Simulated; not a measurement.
## Bands, cutoff and cost in G0W0 for SnS2 (layers cut from the bulk crystal)

How do accuracy and time trade against each other in G0W0 on SnS2 (layers cut from the bulk crystal)?

Program: an electronic-structure code. Level of theory: G0W0 on PBE, plane waves, PAW; PAW set soft_1. Results are calculated unless marked as measured.

## (1) The structure

The cell holds 3 atoms: 2 S and 1 Sn. Cell: a = 3.667 Å, b = 3.667 Å, c = 29.100 Å, α = 90.0°, β = 90.0°, γ = 120.0°. It derives from SnS2. Vacuum lies along c.

The structure was relaxed with PBE-D3(BJ). The runs that relaxed it are not among those shown. The Coulomb interaction is cut off across the vacuum.

## (2) 166 empty bands, screening to 36 eV

G0W0 replaces the xc potential by the self-energy, built once from these orbitals. Only a window of levels is corrected, while the sums run over the empty bands that the input names. This step takes PAW set soft_1 files.

input.yaml

```yaml
crystal:
  lattice:
    - [3.6673868508, 0.0, 0.0]
    - [-1.8336934254, 3.1760501783, 0.0]
    - [0.0, 0.0, 29.1]
  atoms:
    - { symbol: S, position: [0.0, 0.0, 0.4490439203] }
    - { symbol: Sn, position: [0.3333333333, 0.6666666667, 0.5] }
    - { symbol: S, position: [0.6666666667, 0.3333333333, 0.5509560797] }
  periodic: [true, true, false]
kpoints:
  mp_grid: { grid: [6, 6, 1] }
hamiltonian:
  xc: pbe
  pseudopotentials: { kind: paw, paw: { folder: soft_1 } }
scf:
  occupations: { method: fixed }
gw:
  n_empty_bands: 166
  ecut_chi: 36
  qp_bands: [v2, c2]
  qp_kpoints: band_edges
  screening: { model: contour_deformation }
```

Run with:

```bash
dft run input.yaml --threads 4 --pin off --max-ram 17510MiB --backend cpu --events-out ev --progress --plain --runs-dir out
```

Numbers of over 12 decimals in the logs are rounded to 6 here.

Output:

```text
Engine: dft, aarch64-unknown-linux-gnu
Pseudopotentials: kind: paw
Pseudopotential: S, paw, valence charge 6, recommended cutoff 420 eV (normal), soft_1/S.paw
Pseudopotential: Sn, paw, valence charge 14, recommended cutoff 420 eV (normal), soft_1/Sn.paw
Functional definition: PBE
  parameter kappa = 0.804
  parameter beta = 0.066725
  exchange = pbe_x(kappa = kappa, mu = beta*pi^2/3)
  correlation = pbe_c(beta = beta)
Crystal: 3 atoms, lattice volume = 338.951 Å³
Basis set: ecut = 420 eV, 6577 PW (Γ)
Bands: 17, of which v1, the nominal top of the filled ones, is band 13 counted from 1 (12 counted from 0)
Symmetry: 12 space group operations
Space group: P-3m1 (ITA 164), of the structure as read, at distance tolerance 7.0e-5 Å
k-points: 7 of 36
Non-local potential: S, projectors of the file, l = 0: 2, l = 1: 2, l = 2: 1
Non-local potential: Sn, projectors of the file, l = 0: 2, l = 1: 2, l = 2: 2, l = 3: 1
PAW form: soft (Blöchl's): semilocal exchange-correlation on the pseudo side does not see the compensation charge
PAW one-centre angular grid: S, 110 points (default); XC on 64 Gauss nodes
PAW one-centre angular grid: Sn, 590 points (default); XC on 64 Gauss nodes
Initial density: superposition of atomic densities (neutral atoms: chi_scale 0, normalization atom)
Initial wavefunctions: pseudopotential atomic-orbital guess
Functional: x = pbe(κ = 0.804, μ = 0.219515), c = pbe(β = 0.066725)
SCF iter   1: F=—  HF=-7830.068905 eV  |F-HF|=—  |Δ(HF+E_count)|=         —  Δρ=1.82e-2  dr2=1.80e0  ethr=3.10e-3  ⟨swp⟩=8.1  Hψ=776  notcnv=0  defer=12
preconditioner: auto → none  [insulator: Δε(μ)=2.060 eV  Ē_g=15.621 eV  n_scr=16 (ndim 8)  ℏωp=10.3 eV  f_vac=0.760  ε∞_Penn≈1.4]
SCF iter   2: F=—  HF=-7829.627258 eV  |F-HF|=—  |Δ(HF+E_count)|=   4.42e-1  Δρ=8.58e-3  dr2=3.86e-1  ethr=3.10e-3  ⟨swp⟩=5.0  Hψ=398  notcnv=0  defer=12
SCF iter   3: F=—  HF=-7829.549398 eV  |F-HF|=—  |Δ(HF+E_count)|=   7.79e-2  Δρ=4.37e-3  dr2=6.51e-2  ethr=1.49e-3  ⟨swp⟩=4.7  Hψ=286  notcnv=0  defer=13
SCF iter   4: F=—  HF=-7829.543586 eV  |F-HF|=—  |Δ(HF+E_count)|=   5.81e-3  Δρ=1.79e-3  dr2=7.66e-3  ethr=2.50e-4  ⟨swp⟩=3.9  Hψ=275  notcnv=0  defer=13
SCF iter   5: F=—  HF=-7829.543471 eV  |F-HF|=—  |Δ(HF+E_count)|=   1.15e-4  Δρ=3.41e-4  dr2=2.56e-4  ethr=2.95e-5  ⟨swp⟩=3.9  Hψ=233  notcnv=0  defer=13
SCF iter   6: F=—  HF=-7829.543575 eV  |F-HF|=—  |Δ(HF+E_count)|=   1.05e-4  Δρ=5.98e-5  dr2=9.17e-6  ethr=9.83e-7  ⟨swp⟩=2.4  Hψ=230  notcnv=0  defer=13
SCF iter   7: F=—  HF=-7829.543580 eV  |F-HF|=—  |Δ(HF+E_count)|=   4.61e-6  Δρ=2.79e-5  dr2=2.39e-6  ethr=3.53e-8  ⟨swp⟩=3.1  Hψ=263  notcnv=0  defer=13
SCF iter   8: F=—  HF=-7829.543579 eV  |F-HF|=—  |Δ(HF+E_count)|=   1.28e-6  Δρ=1.11e-5  dr2=3.40e-7  ethr=9.18e-9  ⟨swp⟩=2.7  Hψ=241  notcnv=0  defer=13
SCF iter   9: F=-7829.543579 eV  HF=-7829.543579 eV  |F-HF|=1.95e-8  |Δ(HF+E_count)|=   2.12e-7  Δρ=2.45e-6  dr2=1.55e-8  ethr=3.85e-10  ⟨swp⟩=16.6  Hψ=927  notcnv=0
SCF 1 converged in 9 iterations: F = -7829.543579 eV  dr2 = 1.55e-8
  greatest PAW one-centre occupation: 0.993 electrons in one spin orbital (limit 2), on the Sn atom at site 1 (counted from 0), in its partial waves of l = 2
NSCF: frozen V_eff on 7 k-points
G₀W₀ screening: q 1/7
[... further progress lines ...]
SCF converged after 9 iterations
Free energy (F): -7829.543579 eV
Harris-Foulkes:  -7829.543579 eV  (|F-HF|=1.95e-8)
Internal energy: -7829.543579 eV  (E = F + TS)
E sigma→0 (E₀):  -7829.543579 eV
Fermi energy:    -6.771740 eV
--- Per-component energies (eV) ---
  E_band       = -458.769607
  E_kinetic    = 378.593924
  E_local      = -32648.024252  (includes V_loc(G=0)·N_el)
  E_nonlocal   = 214.304517
  E_hartree    = 16093.300211
  E_xc         = -302.097485
  E_vxc        = -243.751875  (∫ρ·V_xc dr)
  E_paw        = -5589.119695  (= ΣΔE_a)
  E_vpaw       = -346.501676  (= ΣTr[D̂ρ^β])
  E_aug_tail   = 0.000294  (compensation charges beyond the density's cutoff)
  E_ewald      = 14023.498908
  E_smearing   = -0.000000  (= −TS)
  E_closure    = -0.000000  (closes the sum)
  Σ components = -7829.543579   (vs F -7829.543579, Δ=0.00e0)
--- Band table (eV; the first three rows and the last of 7) ---
  k-point 0: bands = [... 9 lower, -7.2361, -7.2361, -6.8592, -6.8592, -4.3452, -2.9138, -1.3095, -1.3095]
  k-point 1: bands = [... 9 lower, -7.8816, -7.8324, -7.4891, -6.7717, -3.8238, -2.0773, -1.1115, -0.7349]
  k-point 2: bands = [... 9 lower, -8.7768, -8.6647, -7.2875, -6.9271, -4.6849, -1.8250, -0.5611, -0.1600]
  k-point 6: bands = [... 9 lower, -10.2936, -9.8849, -7.4112, -7.4112, -4.1057, -0.6362, -0.6362, 0.7747]
--- G₀W₀: contour deformation, 6 samples at zero and on the imaginary axis and 3 off it, 36 q-points, 166 empty bands' worth ---
  eigenvalues of the whole cell's RPA ε∞ on this k-mesh (on a slab, of 1 + 4πα/V) = 1.1576, 2.4946, 2.4946; static W/v taken at q = 0 is 0.588357
  bands read: the sum over 179 bands ends inside a degenerate multiplet in 1 slot, whose members it reads at an even weight; the widest, k=0: bands 179 to 180 (counted from 1) at 1/2 each
  gw.qp_kpoints: band_edges: 7 of 7 stored k-points solved, in 1 pass; an edge of the gap read off the rows below is read off those points alone
    ik  band        ε_KS         Σx   Σc(E_QP)       V_xc       Z   E_QP_lin       E_QP  E_QP is
     0    12     -6.8592   -18.2695     2.1314   -15.9110  0.7393    -7.0874    -7.0862  root
     0    13     -6.8592   -18.2695     2.1314   -15.9110  0.7393    -7.0874    -7.0862  root
     0    14     -4.3452   -11.2678    -2.6917   -15.0476  0.7810    -3.2338    -3.2572  root
     0    15     -2.9138    -7.9456    -3.4424   -12.3070  0.7876    -1.9772    -1.9949  root
     1    12     -7.4891   -17.4302     2.7000   -14.2977  0.7238    -7.9276    -7.9216  root
     1    13     -6.7717   -18.2116     2.1412   -15.8435  0.7402    -6.9998    -6.9987  root
     1    14     -3.8238   -11.7482    -2.8670   -15.8487  0.7616    -2.5488    -2.5903  root
     1    15     -2.0773    -7.8065    -3.4937   -12.2598  0.7787    -1.1002    -1.1177  root
     2    12     -7.2875   -17.8029     2.6128   -14.7890  0.7270    -7.6934    -7.6885  root
     2    13     -6.9271   -18.1478     2.2042   -15.6791  0.7373    -7.1933    -7.1916  root
     2    14     -4.6849   -10.6650    -2.7214   -14.5067  0.7697    -3.5376    -3.5647  root
     2    15     -1.8250    -7.7583    -3.5423   -12.2725  0.7821    -0.8290    -0.8532  root
     3    12     -7.2731   -17.8551     2.5653   -14.8894  0.7270    -7.6784    -7.6735  root
     3    13     -7.0262   -18.1363     2.2432   -15.6111  0.7354    -7.3103    -7.3083  root
     3    14     -5.1956   -10.5563    -2.5609   -14.1808  0.7726    -4.1104    -4.1320  root
     3    15     -1.9858    -7.5351    -3.5250   -12.0142  0.7730    -1.0258    -1.0317  root
     4    12     -7.5685   -17.4085     2.3252   -14.7282  0.7269    -7.9275    -7.9235  root
     4    13     -7.1046   -17.8271     2.4812   -14.9821  0.7323    -7.4721    -7.4684  root
     4    14     -3.8779   -11.7383    -2.8889   -15.8848  0.7553    -2.5728    -2.6203  root
     4    15     -1.1872    -7.7210    -3.7153   -12.5096  0.7927    -0.0682    -0.1139  root
     5    12     -7.6080   -17.4732     2.4598   -14.6300  0.7230    -7.9964    -7.9914  root
     5    13     -7.1241   -17.9483     2.4887   -15.0942  0.7303    -7.4931    -7.4894  root
     5    14     -4.3365   -11.2733    -2.7343   -15.1984  0.7609    -3.1095    -3.1457  root
     5    15     -1.0253    -7.7624    -3.6769   -12.4942  0.7802     0.0638     0.0295  root
     6    12     -7.4112   -17.7217     2.5475   -14.7849  0.7245    -7.8051    -7.8004  root
     6    13     -7.4112   -17.7217     2.5475   -14.7849  0.7245    -7.8051    -7.8004  root
     6    14     -4.1057   -11.1434    -2.8738   -15.2348  0.7567    -2.8459    -2.8881  root
     6    15     -0.6362    -7.7874    -3.7636   -12.6441  0.7758     0.5021     0.4569  root
```

Wall time 24 s (4 threads of Arm Neoverse V1, shared host); peak memory 1 GiB; 90 s of CPU time.

The column dr2 measures how far the density is from self-consistency, as an energy; F and HF (Harris–Foulkes) agree once it is small.

This step gave:

```yaml
bands_summed: 179
plane_waves_in_the_screening_matrix: 155
q_points_in_the_mesh: 36
g0w0_gap_on_the_mesh: 2.867 eV
k_of_the_valence_top: 0, 0.1667, 0
k_of_the_conduction_bottom: 0, -0.5, 0
starting_gap_on_the_mesh: 1.576 eV
z_at_the_valence_top: 0.7402
z_at_the_conduction_bottom: 0.7726
least_direct_g0w0_gap_on_the_computed_points: 3.176 eV
```

The gap on the mesh goes from 1.58 eV to 2.87 eV, a correction of +1.29 eV. Between the two edge states, bare exchange in place of the xc potential would open the gap by 5.99 eV, and correlation takes back 4.70 eV.

## (3) 403 empty bands, screening to 65 eV

Another rung: the empty bands reach about as high as the screening cutoff, so the two stay in balance.

input.yaml: that of step 2 with these lines changed.

```diff
@@ -17,5 +17,6 @@
   occupations: { method: fixed }
+  convergence: { dr2_threshold: 1.0e-10 }
 gw:
-  n_empty_bands: 166
-  ecut_chi: 36
+  n_empty_bands: 403
+  ecut_chi: 65.0
   qp_bands: [v2, c2]
```

Output:

```text
[...]
Crystal: 3 atoms, lattice volume = 338.951 Å³
Basis set: ecut = 420 eV, 6577 PW (Γ)
Bands: 17, of which v1, the nominal top of the filled ones, is band 13 counted from 1 (12 counted from 0)
[... 1 set-up line as in the run before ...]
[...]
k-points: 7 of 36
[...]
SCF iter   1: F=—  HF=-7830.068905 eV  |F-HF|=—  |Δ(HF+E_count)|=         —  Δρ=1.82e-2  dr2=1.80e0  ethr=3.10e-3  ⟨swp⟩=8.1  Hψ=776  notcnv=0  defer=12
[...]
SCF iter  11: F=-7829.543579 eV  HF=-7829.543579 eV  |F-HF|=1.55e-11  |Δ(HF+E_count)|=  6.47e-10  Δρ=4.14e-8  dr2=3.25e-12  ethr=1.00e-12  ⟨swp⟩=17.7  Hψ=983  notcnv=0
SCF 1 converged in 11 iterations: F = -7829.543579 eV  dr2 = 3.25e-12
[...]
NSCF: frozen V_eff on 7 k-points
G₀W₀ screening: q 1/7
[... further progress lines ...]
SCF converged after 11 iterations
Free energy (F): -7829.543579 eV
[...]
Internal energy: -7829.543579 eV  (E = F + TS)
E sigma→0 (E₀):  -7829.543579 eV
Fermi energy:    -6.771825 eV
[...]
--- Band table (eV; the first three rows and the last of 7) ---
  k-point 0: bands = [... 9 lower, -7.2362, -7.2362, -6.8593, -6.8593, -4.3453, -2.9139, -1.3096, -1.3096]
  k-point 1: bands = [... 9 lower, -7.8817, -7.8325, -7.4892, -6.7718, -3.8239, -2.0774, -1.1115, -0.7350]
  k-point 2: bands = [... 9 lower, -8.7769, -8.6648, -7.2876, -6.9272, -4.6850, -1.8251, -0.5612, -0.1601]
  k-point 6: bands = [... 9 lower, -10.2937, -9.8850, -7.4113, -7.4113, -4.1058, -0.6363, -0.6363, 0.7746]
[...]
0    12     -6.8593   -18.2695     1.8670   -15.9110  0.7312    -7.3567    -7.3507  root
     0    13     -6.8593   -18.2695     1.8670   -15.9110  0.7312    -7.3567    -7.3507  root
     0    14     -4.3453   -11.2679    -2.9670   -15.0476  0.7749    -3.5211    -3.5326  root
     0    15     -2.9139    -7.9457    -3.6648   -12.3070  0.7842    -2.2079    -2.2173  root
     1    12     -7.4892   -17.4302     2.4625   -14.2977  0.7187    -8.1743    -8.1592  root
     1    13     -6.7718   -18.2116     1.8726   -15.8435  0.7322    -7.2732    -7.2674  root
     1    14     -3.8239   -11.7482    -3.1909   -15.8487  0.7549    -2.8940    -2.9143  root
     1    15     -2.0774    -7.8066    -3.7336   -12.2598  0.7753    -1.3480    -1.3577  root
[...]
6    12     -7.4113   -17.7217     2.3163   -14.7849  0.7184    -8.0445    -8.0318  root
     6    13     -7.4113   -17.7217     2.3163   -14.7849  0.7184    -8.0445    -8.0318  root
     6    14     -4.1058   -11.1434    -3.1787   -15.2349  0.7506    -3.1724    -3.1931  root
     6    15     -0.6363    -7.7874    -4.0203   -12.6442  0.7714     0.2227     0.2002  root
```

The job ended after 1.7 min (4 threads; peak memory 2.3 GiB; 6.5 min of CPU time).

Numbers from this step:

```
bands summed                                 : 416
plane waves in the screening matrix          : 429
q-points in the mesh                         : 36
G0W0 gap on the mesh                         : 2.853 eV
k of the valence top                         : 0, 0.1667, 0
k of the conduction bottom                   : 0, -0.5, 0
starting gap on the mesh                     : 1.576 eV
Z at the valence top                         : 0.7322
Z at the conduction bottom                   : 0.7674
least direct G0W0 gap on the computed points : 3.146 eV
```

Against the run with 6×6×1 mesh, 166 empty bands, screening to 36 eV, PAW set soft_1 files, the gap moves by −0.014 eV.

## (4) Side by side

Times are wall times on 4 threads of Arm Neoverse V1, shared host, good to a factor of about two.

| mesh | files | frequency | bands summed | cutoff (eV) | start (eV) | G0W0 (eV) | time | host memory (GiB) |
| --- | --- | --- | --- | --- | --- | --- | --- | --- |
| 6×6×1 | PAW set soft_1 | contour deformation | 179 | 36 | 1.576 | 2.867 | 24 s | 1.0 |
| 6×6×1 | PAW set soft_1 | contour deformation | 416 | 65 | 1.576 | 2.853 | 1.7 min | 2.3 |

How the two edges are built up, in eV (the quasiparticle level is the starting level plus Σx plus Σc less Vxc):

| run | edge | start | Σx | Σc | Vxc | Z | QP |
| --- | --- | --- | --- | --- | --- | --- | --- |
| 179 bands | valence top | -6.77 | -18.21 | 2.14 | -15.84 | 0.74 | -7.00 |
| 179 bands | conduction bottom | -5.20 | -10.56 | -2.56 | -14.18 | 0.77 | -4.13 |
| 416 bands | valence top | -6.77 | -18.21 | 1.87 | -15.84 | 0.73 | -7.27 |
| 416 bands | conduction bottom | -5.20 | -10.56 | -2.84 | -14.18 | 0.77 | -4.41 |

## (5) Outcome

```yaml
179_bands_36_ev: 2.867 eV
416_bands_65_ev: 2.853 eV
estimated_limit_in_bands_and_cutoff: 2.84 eV
mesh_and_start: 6×6×1, PBE
```

What this shows: A line in one over the bands through the two rungs gives 2.84 eV, −0.01 eV from the top rung; with two points alone it is an unchecked estimate. The rungs stand 0.02 eV (179 bands) and 0.01 eV (416 bands) from it. From 179 to 416 bands the gap moves by −0.01 eV while the time grows 4.3-fold. Σc changes by −0.27 eV at the valence top and −0.28 eV at the conduction bottom, so the levels themselves move more than the gap between them. The mesh in the plane is coarse for a sheet; gap and any exciton binding can still move on denser ones. The many-body steps are scalar-relativistic: spin-orbit coupling is not in them.

[Paths, hosts, dates, memory and timing lines, banners, echoed tables and standing remarks are left out of the program output.]

[Logs are printed without paths, hosts, clocks, repeated set-up lines and the standing remarks that a program may print on its own settings, such as how far it seeks lower states.]

[Runs of the session that timed out or met a known fault of the program may be left out.]

[Cells called generated may have been cut or substituted from an entry of the Crystallography Open Database or the Materials Project.]

[Hosts, paths, dates, database ids (printed as entryN), source tags and the programs' standing remarks are cut or masked in the printed files.]
